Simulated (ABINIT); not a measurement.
Two runs on CaF2 (Fluorite).

The structure is cubic, space group Fm-3m (No. 225). Conventional cell: a = 5.462 Å, b = 5.462 Å, c = 5.462 Å, α = 90.00°, β = 90.00°, γ = 90.00°. Ca has 8 F at 2.37 Å nearest. Nearest to F lie 4 Ca at 2.37 Å. Farther neighbours and most contacts between anions are not listed.

```xyz
3
Lattice="0.0000 2.7310 2.7310 2.7310 0.0000 2.7310 2.7310 2.7310 0.0000" Properties=species:S:1:pos:R:3 pbc="T T T"
Ca    0.0000    0.0000    0.0000
F     1.3655    1.3655    1.3655
F     4.0965    4.0965    4.0965
```

The cell and positions come from the Crystallography Open Database and are kept as given unless a step says otherwise.

The first (ABINIT, G0W0 on PBE, norm-conserving files, 4×4×4 mesh, 118 bands, screening to 163.3 eV, Godby-Needs plasmon pole) moved the gap on the mesh from 7.33 eV to 10.27 eV.

Question: What gap does the second give (ABINIT, evGW on PBE, norm-conserving files, 4×4×4 mesh, 118 bands, screening to 163.3 eV, Godby-Needs plasmon pole, carried to self-consistency)?

11.76 eV, that is +1.49 eV from the first. Updating W too weakens the screening and widens the gap further.

The 4×4×4 mesh is coarse for this cell, which bears on the long-range parts of exchange and screening.

In the updated screening the q = 0 part is built from Kohn-Sham bands under a rigid shift, the other q from the quasiparticle levels.

Wall times in the study that this comes from, which may hold more runs than are used here (ABINIT, PBE, CaF2, 3 atoms, cutoff 36 Ha), all on 8 MPI ranks of Intel Xeon 6975P-C (Granite Rapids), shared host:

| run | k-mesh | bands | screening cutoff | frequencies | runs | wall time |
| --- | --- | --- | --- | --- | --- | --- |
| SCF | 6×6×6 | – | – | – | 1 | 4.2 s |
| states at fixed density | 4×4×4 | 126 | – | – | 1 | 13 s |
| screening | 4×4×4 | 118 | 6 Ha | plasmon pole | 1 | 11 s |
| G0W0 self-energy | 4×4×4 | 118 | 6 Ha | plasmon pole | 1 | 4.3 s |
| screening, one cycle | 4×4×4 | 118 | 6 Ha | plasmon pole | 8 | 3.1 to 9.9 s each |
| evGW self-energy, one cycle | 4×4×4 | 118 | 6 Ha | plasmon pole | 4 | 38 to 39 s each |

Each time is that of one step. Some steps read the files of earlier runs, which need not all be listed here.

[Paths, hosts, dates, memory and timing lines, banners, echoed tables and standing remarks are left out of the program output.]

[Logs are printed without paths, hosts, clocks, repeated set-up lines and the standing remarks that a program may print on its own settings, such as how far it seeks lower states.]

[Runs of the session that timed out or met a known fault of the program may be left out.]

[Hosts, paths, dates, database ids (printed as entryN), source tags and the programs' standing remarks are cut or masked in the printed files.]

[G0W0 gaps are taken among the corrected bands and points alone; a level outside them can change the order at an edge.]

[Where the unnamed code stands beside ABINIT at settings called matched, ABINIT's density can come from a denser mesh and the files from another edition; pairs whose starting gaps differed by over 0.03 eV were left out, so agreement reads better than it is.]
